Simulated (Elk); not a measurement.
**How RbScS2 absorbs and reflects light**

Wanted: where RbScS2 starts to absorb, how strongly, and its refractive index.

Main program and level: Elk 11.2.3 (patched build); DFT, LDA, all-electron APW+lo, Dirac cores, scalar-relativistic bands, independent-particle optical response without local fields.

## (1) The structure

It takes space group R-3m (No. 166, trigonal). Conventional cell: a = 3.830 Å, b = 3.830 Å, c = 22.656 Å, α = 90.00°, β = 90.00°, γ = 120.00°. Rb has 6 S at 3.25 Å nearest. Sc has 6 S at 2.61 Å nearest. S has 3 Sc at 2.61 Å and 3 Rb at 3.25 Å nearest. Farther neighbours and most contacts between anions are not listed.

## (2) Ground state

The self-consistent density comes first; it also tells whether there is a gap, which decides the occupations and the need for a Drude term.

This step: DFT, LDA, all-electron APW+lo, Dirac cores, scalar-relativistic bands, ground state (Elk 11.2.3 (patched build)).

The input, elk.in:

```
tasks
  0
  120

xctype
  3

nempty
  9

lorbcnd
  .true.

rgkmax
  7.0

swidth
  0.0018375

maxscl
  100

epsengy
  1e-05

sppath
  './'

avec
  3.618731042377 2.089275341441 14.271211693174
  -3.618731042377 2.089275341441 14.271211693174
  0.000000000000 -4.178550682883 14.271211693174

atoms
  3
  'Rb.in'
  1
  0.000000000000 0.000000000000 0.000000000000   0.000 0.000 0.000
  'Sc.in'
  1
  0.500000000000 0.500000000000 0.500000000000   0.000 0.000 0.000
  'S.in'
  2
  0.771890000000 0.771890000000 0.771890000000   0.000 0.000 0.000
  0.228110000000 0.228110000000 0.228110000000   0.000 0.000 0.000

ngridk
  8 8 8
```

The run is started by

```console
$ OMP_NUM_THREADS=4 elk
```

Numbers of over 12 decimals in the logs are rounded to 6 here.

The log of the run:

```text
┌─────────────────────────┐
│ Elk code version 11.2.3 │
└─────────────────────────┘

All units are atomic (Hartree, Bohr, etc.)

┌─────────────────────────────────────────────────┐
│ Ground-state run starting from atomic densities │
└─────────────────────────────────────────────────┘

Lattice vectors :
   3.618731042       2.089275341       14.27121169
  -3.618731042       2.089275341       14.27121169
   0.000000000      -4.178550683       14.27121169

Reciprocal lattice vectors :
  0.8681475956      0.5012252480      0.1467566418
 -0.8681475956      0.5012252480      0.1467566418
  0.1220354680E-16  -1.002450496      0.1467566418

Unit cell volume      :    647.3871625
Brillouin zone volume :   0.3831559040

Muffin-tin inner radius fraction :   0.1000000000E-01

Nuclei treated as point charges

Species : 1 (Rb)
 parameters loaded from : Rb.in
 name : rubidium
 nuclear charge    :   -37.00000000
 electronic charge :    37.00000000
 atomic mass :    155798.2686
 muffin-tin radius :    2.600000000
 number of radial points in muffin-tin :    597
 inner part over the whole radius :   0.9947532429E-02
 number on inner part of muffin-tin    :    424
 approximate nuclear radius :   0.7999050501E-04
 number of mesh points to nuclear radius :    207
 atomic positions (lattice), magnetic fields (Cartesian) :
  1 :   0.00000000  0.00000000  0.00000000    0.00000000  0.00000000  0.00000000

Species : 2 (Sc)
 parameters loaded from : Sc.in
 name : scandium
 nuclear charge    :   -21.00000000
 electronic charge :    21.00000000
 atomic mass :    81949.61073
 muffin-tin radius :    2.400000000
 number of radial points in muffin-tin :    497
 inner part over the whole radius :   0.9745053643E-02
 number on inner part of muffin-tin    :    349
 approximate nuclear radius :   0.6711386133E-04
 number of mesh points to nuclear radius :    162
 atomic positions (lattice), magnetic fields (Cartesian) :
  1 :   0.50000000  0.50000000  0.50000000    0.00000000  0.00000000  0.00000000

Species : 3 (S)
 parameters loaded from : S.in
 name : sulphur
 nuclear charge    :   -16.00000000
 electronic charge :    16.00000000
 atomic mass :    58450.91931
 muffin-tin radius :    2.200000000
 number of radial points in muffin-tin :    397
 inner part over the whole radius :   0.9701357800E-02
 number on inner part of muffin-tin    :    277
 approximate nuclear radius :   0.6195814986E-04
 number of mesh points to nuclear radius :    126
 atomic positions (lattice), magnetic fields (Cartesian) :
  1 :  -0.22811000 -0.22811000 -0.22811000    0.00000000  0.00000000  0.00000000
  2 :   0.22811000  0.22811000  0.22811000    0.00000000  0.00000000  0.00000000

Total number of atoms per unit cell :    4
Total muffin-tin volume :    220.7324886
 ratio of muffin-tin to unit cell volume :   0.3409590141

Spin treatment :
 spin-unpolarised

Number of Bravais lattice symmetries :   12
Number of crystal symmetries         :   12
Crystal has inversion symmetry
Real symmetric eigensolver will be used

k-point grid :      8     8     8
k-point offset :    0.000000000       0.000000000       0.000000000
k-point set is reduced with full crystal symmetry group
Total number of k-points :       65

Muffin-tin radius times maximum |G+k| :    7.000000000
 using average radius
Maximum |G+k| for APW functions       :    2.978723404
Maximum (1/2)|G+k|²                   :    4.436396560
Maximum |G| for potential and density :    12.00000000
Constant for pseudocharge density :    8
 order of it for each species :   15  15  15
 order of it for pair densities of each species (exact exchange by exxq0 0: 15) :   12  10   8
Radial integration step length :    1

G-vector grid sizes :     60    60    60
Number of G-vectors :    18889

Maximum angular momentum used for
 APW functions            :    8
 outer part of muffin-tin :    6
 inner part of muffin-tin :    2

Total nuclear charge    :   -90.00000000
Total core charge       :    58.00000000
Total valence charge    :    32.00000000
Total excess charge     :    0.000000000
Total electronic charge :    90.00000000

Effective Wigner radius, rₛ :    1.197505881

Number of empty states         :     36
Total number of valence states :     53
Total number of core states    :     58

Conduction state local-orbitals added automatically
Third-order local-orbitals added for an l without core states : F
Total number of local-orbitals :    227

Exchange-correlation functional :      3     0     0
 Perdew-Wang/Ceperley-Alder, Phys. Rev. B 45, 13244 (1992)
 gradient requirement :    0
 local density approximation (LDA)

Smearing type :    3
 Fermi-Dirac
Smearing width :   0.1837500000E-02
Effective electronic temperature (K) :    580.2366081

Mixing type :    3
 Broyden mixing, J. Phys. A: Math. Gen. 17, L317 (1984)

Kohn-Sham potential initialised from atomic data

┌──────────────────────────────┐
│ Self-consistent loop started │
└──────────────────────────────┘

┌─────────────────┐
│ Loop number : 1 │
└─────────────────┘

Energies :
 Fermi                       :     0.39550281768622E-01
 sum of occupied eigenvalues :     -2644.1297681960
 electron kinetic            :      4628.3045734081
 core electron kinetic       :      4506.7499923153
 Coulomb                     :     -8982.1170476819
 Coulomb potential           :     -7023.0641265757
 nuclear-nuclear             :     -572.27112539000
 electron-nuclear            :     -9807.5682245933
 Hartree                     :      1397.7223023013
 Madelung                    :     -5470.5849843941
 xc potential                :     -249.37021502837
 exchange                    :     -176.01075403023
 correlation                 :     -7.578693
 electron entropic           :    -0.40008842773949E-11
 total energy                :     -4537.4019210779

Density of states at Fermi energy :   0.5443157711E-07
 (states/Hartree/unit cell)

Estimated indirect band gap :   0.1037439675
 from k-point 1 to k-point 21
Estimated direct band gap   :   0.1294848416
 at k-point 49

Charges :
 core                        :    58.00000000
 valence                     :    32.00000000
 interstitial                :    6.124898528
 muffin-tins (core leakage)
  species : 1 (Rb)
   atom 1                    :    35.34357161     (  0.9081724366E-04)
  species : 2 (Sc)
   atom 1                    :    18.78615389     ( -0.3512524781E-05)
  species : 3 (S)
   atom 1                    :    14.87268799     (  0.6409129195E-04)
   atom 2                    :    14.87268799     (  0.6409129195E-04)
 total in muffin-tins        :    83.87510147
 total calculated charge     :    89.99873889
 total charge                :    90.00000000
 error                       :   0.1261109571E-02

┌─────────────────┐
│ Loop number : 2 │
└─────────────────┘

Energies :
 Fermi                       :     0.41348643356969E-01
 sum of occupied eigenvalues :     -2644.0673448196
 electron kinetic            :      4627.7987297181
 core electron kinetic       :      4506.4232760448
 Coulomb                     :     -8982.1177352835
 Coulomb potential           :     -7023.0495143763
 nuclear-nuclear             :     -572.27112539000
 electron-nuclear            :     -9807.5841876585
 Hartree                     :      1397.7375777650
 Madelung                    :     -5470.5929780953
 xc potential                :     -248.81656016145
 exchange                    :     -176.00912917134
 correlation                 :     -7.578586
 electron entropic           :    -0.39973674333664E-11
 total energy                :     -4537.9067209414

Density of states at Fermi energy :   0.5442965153E-07
 (states/Hartree/unit cell)

Estimated indirect band gap :   0.1026043525
 from k-point 1 to k-point 21
Estimated direct band gap   :   0.1284176586
 at k-point 49

Charges :
 core                        :    58.00000000
 valence                     :    32.00000000
 interstitial                :    6.131327911
 muffin-tins (core leakage)
  species : 1 (Rb)
   atom 1                    :    35.34511336     (  0.9075263728E-04)
  species : 2 (Sc)
   atom 1                    :    18.79266050     ( -0.3512527961E-05)
  species : 3 (S)
   atom 1                    :    14.86544911     (  0.6415137947E-04)
   atom 2                    :    14.86544911     (  0.6415137947E-04)
 total in muffin-tins        :    83.86867209
 total calculated charge     :    89.99873930
 total charge                :    90.00000000
 error                       :   0.1260698011E-02

RMS change in Kohn-Sham potential (target) :   0.1407915206     (  0.1000000000E-05)
Absolute change in total energy (target)   :   0.5047998635     (  0.1000000000E-04)

[... 14 loops left out ...]

┌──────────────────┐
│ Loop number : 17 │
└──────────────────┘

Energies :
 Fermi                       :     0.172411
 sum of occupied eigenvalues :     -2636.2498723013
 electron kinetic            :      4628.9659391868
 core electron kinetic       :      4506.8840094503
 Coulomb                     :     -8982.1594869727
 Coulomb potential           :     -7022.2713032581
 nuclear-nuclear             :     -572.27112539000
 electron-nuclear            :     -9808.4641102348
 Hartree                     :      1398.5757486521
 Madelung                    :     -5471.0238353437
 xc potential                :     -242.94450823002
 exchange                    :     -175.95186498540
 correlation                 :     -7.574357
 electron entropic           :    -0.30863765070090E-09
 total energy                :     -4536.7197698430

Density of states at Fermi energy :   0.5252502682E-05
 (states/Hartree/unit cell)

Estimated indirect band gap :   0.5724626511E-01
 from k-point 1 to k-point 21
Estimated direct band gap   :   0.8614809486E-01
 at k-point 1

Charges :
 core                        :    58.00000000
 valence                     :    32.00000000
 interstitial                :    6.401603581
 muffin-tins (core leakage)
  species : 1 (Rb)
   atom 1                    :    35.42567925     (  0.8806667750E-04)
  species : 2 (Sc)
   atom 1                    :    19.06456102     ( -0.3512642314E-05)
  species : 3 (S)
   atom 1                    :    14.55407807     (  0.6413336756E-04)
   atom 2                    :    14.55407807     (  0.6413336756E-04)
 total in muffin-tins        :    83.59839642
 total calculated charge     :    89.99879481
 total charge                :    90.00000000
 error                       :   0.1205186965E-02

RMS change in Kohn-Sham potential (target) :   0.1668838413E-07 (  0.1000000000E-05)
Absolute change in total energy (target)   :   0.2513346772E-05 (  0.1000000000E-04)

Convergence targets achieved

┌──────────────────┐
│ Loop number : 18 │
└──────────────────┘

Energies :
 Fermi                       :     0.172411
 sum of occupied eigenvalues :     -2636.2498740635
 electron kinetic            :      4628.9659374020
 core electron kinetic       :      4506.8840082853
 Coulomb                     :     -8982.1594866665
 Coulomb potential           :     -7022.2713030123
 nuclear-nuclear             :     -572.27112539000
 electron-nuclear            :     -9808.4641098778
 Hartree                     :      1398.5757486012
 Madelung                    :     -5471.0238351604
 xc potential                :     -242.94450845324
 exchange                    :     -175.95186497865
 correlation                 :     -7.574357
 electron entropic           :    -0.30863767766084E-09
 total energy                :     -4536.7197713150

Density of states at Fermi energy :   0.5252503158E-05
 (states/Hartree/unit cell)

Estimated indirect band gap :   0.5724626477E-01
 from k-point 1 to k-point 21
Estimated direct band gap   :   0.8614809075E-01
 at k-point 1

Charges :
 core                        :    58.00000000
 valence                     :    32.00000000
 interstitial                :    6.401603561
 muffin-tins (core leakage)
  species : 1 (Rb)
   atom 1                    :    35.42567925     (  0.8806667559E-04)
  species : 2 (Sc)
   atom 1                    :    19.06456104     ( -0.3512642827E-05)
  species : 3 (S)
   atom 1                    :    14.55407808     (  0.6413336658E-04)
   atom 2                    :    14.55407808     (  0.6413336658E-04)
 total in muffin-tins        :    83.59839644
 total calculated charge     :    89.99879481
 total charge                :    90.00000000
 error                       :   0.1205186973E-02

┌──────────────────────────────┐
│ Self-consistent loop stopped │
└──────────────────────────────┘

Wrote STATE.OUT
```

The job ended after 39 s (4 threads of Arm Neoverse V1, shared host; peak memory 0.2 GiB).

This step gave:

| Property | Result |
| --- | --- |
| total energy | -4537 Ha |
| Fermi energy | 4.692 eV |
| DOS at the Fermi level | 1.93e-7 states/eV/cell |
| gap on the k-mesh | 1.558 eV |
| direct gap on the mesh | 2.344 eV |

There is a gap, 1.56 eV on this mesh (points off the mesh can give less), so no carriers' term is needed.

## (3) Independent particles

With the density converged, the vertical transitions are summed over the zone.

This step: DFT, LDA, all-electron APW+lo, Dirac cores, scalar-relativistic bands, independent-particle optical response without local fields (Elk 11.2.3 (patched build)).

Changes to elk.in since step 2:

```diff
@@ -1,4 +1,7 @@
 tasks
-  0
-  120
+  121
+
+optcomp
+  1 1
+  3 3
 
@@ -17,9 +20,7 @@
 swidth
-  0.0018375
+  0.0055124
 
-maxscl
-  100
-
-epsengy
-  1e-05
+wplot
+  400 100 0
+  0.0 0.58799
```

The run is started by

```console
$ OMP_NUM_THREADS=4 elk
```

The log of the run:

```text
┌─────────────────────────────────┐
│ Elk code version 11.2.3 started │
└─────────────────────────────────┘

┌────────────────────┐
│ Current task : 121 │
└────────────────────┘

Info(dielectric):
 dielectric tensor written to EPSILON_ij.OUT
 optical conductivity written to SIGMA_ij.OUT
 for components
  i = 1, j = 1
  i = 3, j = 3

┌──────────────────┐
│ Elk code stopped │
└──────────────────┘
```

The job ended after 2.7 s (4 threads; peak memory 0.07 GiB).

Numbers from this step:

| Property | Result |
| --- | --- |
| electronic dielectric constant ε∞, mean over x, y and z (by symmetry where fewer were run) | 6.629 |

The Im ε has structure finer than the step of the table below, so its rows give means over 0.5 eV, whole bins alone (the curve runs from 0 to 16.0 eV). Peaks (eV: height): E ∥ x 2.68: 8.62, 4.96: 7.12, 7.32: 4.11; E ∥ z 3.00: 5.28, 4.84: 6.89, 7.36: 6.99.

Sum at mesh points, not converged in k; values under the direct gap are tails of Lorentzian lines. Im ε against photon energy; means over each step:

| photon energy (eV) | E ∥ x | E ∥ z |
| --- | --- | --- |
| 0.5 | 0.0617 | 0.0363 |
| 1.0 | 0.148 | 0.0836 |
| 1.5 | 0.323 | 0.168 |
| 2.0 | 1.05 | 0.433 |
| 2.5 | 6.09 | 2.13 |
| 3.0 | 6.96 | 4.38 |
| 3.5 | 5.01 | 3.50 |
| 4.0 | 5.28 | 4.22 |
| 4.5 | 6.66 | 5.87 |
| 5.0 | 6.81 | 6.41 |
| 5.5 | 6.18 | 5.36 |
| 6.0 | 5.52 | 4.81 |
| 6.5 | 3.20 | 4.58 |
| 7.0 | 3.29 | 5.12 |
| 7.5 | 3.91 | 6.30 |
| 8.0 | 2.99 | 4.84 |
| 8.5 | 2.83 | 3.58 |
| 9.0 | 2.79 | 2.94 |
| 9.5 | 2.72 | 2.65 |
| 10.0 | 2.55 | 2.59 |
| 10.5 | 1.99 | 2.26 |
| 11.0 | 2.05 | 2.07 |
| 11.5 | 1.86 | 1.91 |
| 12.0 | 1.79 | 1.58 |
| 12.5 | 1.62 | 1.41 |
| 13.0 | 1.45 | 1.21 |
| 13.5 | 1.46 | 1.08 |
| 14.0 | 1.50 | 1.04 |
| 14.5 | 1.79 | 1.05 |
| 15.0 | 1.48 | 0.765 |
| 15.5 | 1.18 | 0.753 |

The reflectivity at normal incidence has structure finer than the step of the table below, so its rows give means over 0.5 eV, whole bins alone (the curve runs from 0 to 16.0 eV). Peaks (eV: height): E ∥ x 2.60: 34.8, 6.16: 35, 7.60: 25.6, 10.08: 23.6, 15.00: 20.7; E ∥ z 2.92: 27.4, 4.84: 29.4, 8.40: 34.1, 10.08: 26.0, 11.64: 25.7, 14.84: 16.1.

Sum at mesh points, not converged in k. The reflectivity at normal incidence by photon energy; means over each step:

| photon energy (eV) | E ∥ x (%) | E ∥ z (%) |
| --- | --- | --- |
| 0.5 | 20.6 | 17.7 |
| 1.0 | 21.4 | 18.2 |
| 1.5 | 23.1 | 19.3 |
| 2.0 | 26.9 | 21.5 |
| 2.5 | 33.2 | 24.9 |
| 3.0 | 29.4 | 25.2 |
| 3.5 | 24.2 | 22.5 |
| 4.0 | 25.3 | 23.6 |
| 4.5 | 28.8 | 27.5 |
| 5.0 | 30.3 | 28.3 |
| 5.5 | 30.1 | 25.3 |
| 6.0 | 32.9 | 23.9 |
| 6.5 | 25.5 | 22.5 |
| 7.0 | 18.4 | 24.5 |
| 7.5 | 24.8 | 32.6 |
| 8.0 | 22.4 | 33.5 |
| 8.5 | 19.2 | 32.5 |
| 9.0 | 19.8 | 27.6 |
| 9.5 | 19.9 | 23.7 |
| 10.0 | 22.7 | 25.5 |
| 10.5 | 18.6 | 24.5 |
| 11.0 | 17.2 | 22.5 |
| 11.5 | 17.9 | 24.8 |
| 12.0 | 16.0 | 23.2 |
| 12.5 | 16.8 | 21.5 |
| 13.0 | 14.0 | 20.3 |
| 13.5 | 12.7 | 16.9 |
| 14.0 | 11.6 | 13.2 |
| 14.5 | 15.8 | 14.7 |
| 15.0 | 19.7 | 13.1 |
| 15.5 | 15.9 | 7.14 |

The loss function −Im 1/ε at q → 0 has structure finer than the step of the table below, so its rows give means over 0.5 eV, whole bins alone (the curve runs from 0 to 16.0 eV). Peaks (eV: height): E ∥ x 6.64: 0.358, 13.04: 0.678, 15.72: 0.865; E ∥ z 15.04: 1.35.

Sum at mesh points, not converged in k; values under the direct gap are tails of Lorentzian lines. The loss function −Im 1/ε at q → 0 by energy loss; means over each step:

| energy loss (eV) | E ∥ x | E ∥ z |
| --- | --- | --- |
| 0.5 | 0.00122 | 0.00100 |
| 1.0 | 0.00267 | 0.00217 |
| 1.5 | 0.00481 | 0.00382 |
| 2.0 | 0.0101 | 0.00760 |
| 2.5 | 0.0384 | 0.0272 |
| 3.0 | 0.0928 | 0.0681 |
| 3.5 | 0.104 | 0.0671 |
| 4.0 | 0.0934 | 0.0766 |
| 4.5 | 0.103 | 0.0804 |
| 5.0 | 0.129 | 0.123 |
| 5.5 | 0.152 | 0.146 |
| 6.0 | 0.180 | 0.176 |
| 6.5 | 0.311 | 0.166 |
| 7.0 | 0.262 | 0.156 |
| 7.5 | 0.250 | 0.155 |
| 8.0 | 0.334 | 0.205 |
| 8.5 | 0.339 | 0.268 |
| 9.0 | 0.349 | 0.333 |
| 9.5 | 0.360 | 0.377 |
| 10.0 | 0.393 | 0.382 |
| 10.5 | 0.499 | 0.435 |
| 11.0 | 0.479 | 0.478 |
| 11.5 | 0.537 | 0.505 |
| 12.0 | 0.547 | 0.613 |
| 12.5 | 0.615 | 0.698 |
| 13.0 | 0.665 | 0.816 |
| 13.5 | 0.642 | 0.927 |
| 14.0 | 0.601 | 0.934 |
| 14.5 | 0.543 | 0.944 |
| 15.0 | 0.682 | 1.23 |
| 15.5 | 0.844 | 0.984 |

Optical constants at common wavelengths, from n + ik = √ε:

| wavelength (nm) | n x | k x | R (%) x | 1/α x | n z | k z | R (%) z | 1/α z |
| --- | --- | --- | --- | --- | --- | --- | --- | --- |
| 1064 | 2.75 | 0.034 | 21.8 | 2.5 µm | 2.51 | 0.021 | 18.5 | 4.1 µm |
| 800 | 2.87 | 0.059 | 23.3 | 1.1 µm | 2.58 | 0.034 | 19.4 | 1.9 µm |
| 633 | 3.09 | 0.129 | 26.2 | 391 nm | 2.70 | 0.066 | 21.1 | 767 nm |
| 405 | 2.48 | 1.301 | 28.1 | 25 nm | 2.62 | 0.949 | 25.2 | 34 nm |
| 308 | 2.51 | 1.052 | 25.2 | 23 nm | 2.57 | 0.806 | 23.2 | 30 nm |
| 248 | 2.24 | 1.585 | 31.1 | 12 nm | 2.30 | 1.440 | 29.0 | 14 nm |
| 193 | 1.21 | 1.372 | 28.5 | 11 nm | 1.99 | 1.143 | 22.3 | 13 nm |

Below the direct gap, k and the depth come from the tails of the Lorentzian lines, not from transitions.

Rows near the edge hang on the gap, which this functional as a rule makes too small, and phonon-assisted absorption is left out.

## (4) What came out

| Item | Value |
| --- | --- |
| electronic dielectric constant ε∞, mean over x, y and z (by symmetry where fewer were run) (independent particles) | 6.63 |

**Reading.** At this level (LDA, independent particles) RbScS2 has a mean ε∞ = 6.63 and n = 2.69 at 1550 nm (E ∥ x). On the mesh the gap is 1.56 eV and the least direct gap 2.34 eV, so on this mesh the band edges lie at different points. The static values by axis are 6.97 (x), 5.94 (z). Excitons and phonon-assisted transitions are missing, and so are local fields; LDA gaps are as a rule too small, which pulls the onset down and ε∞ up. The sum runs over mesh points 0.24 Å⁻¹ apart with no interpolation, so peaks are partly noise of the mesh and static values carry its error. Besides steps told in other documents, this task had 2 steps that ran out of time; those not told in a step above aren't shown.

[Machine, clock and banner lines and Python warnings are left out of the logs.]

[Logs are printed without paths, hosts, clocks, repeated set-up lines and the standing remarks that a program may print on its own settings, such as how far it seeks lower states.]

[Hosts, paths, dates, database ids (printed as entryN), source tags and the programs' standing remarks are cut or masked in the printed files.]
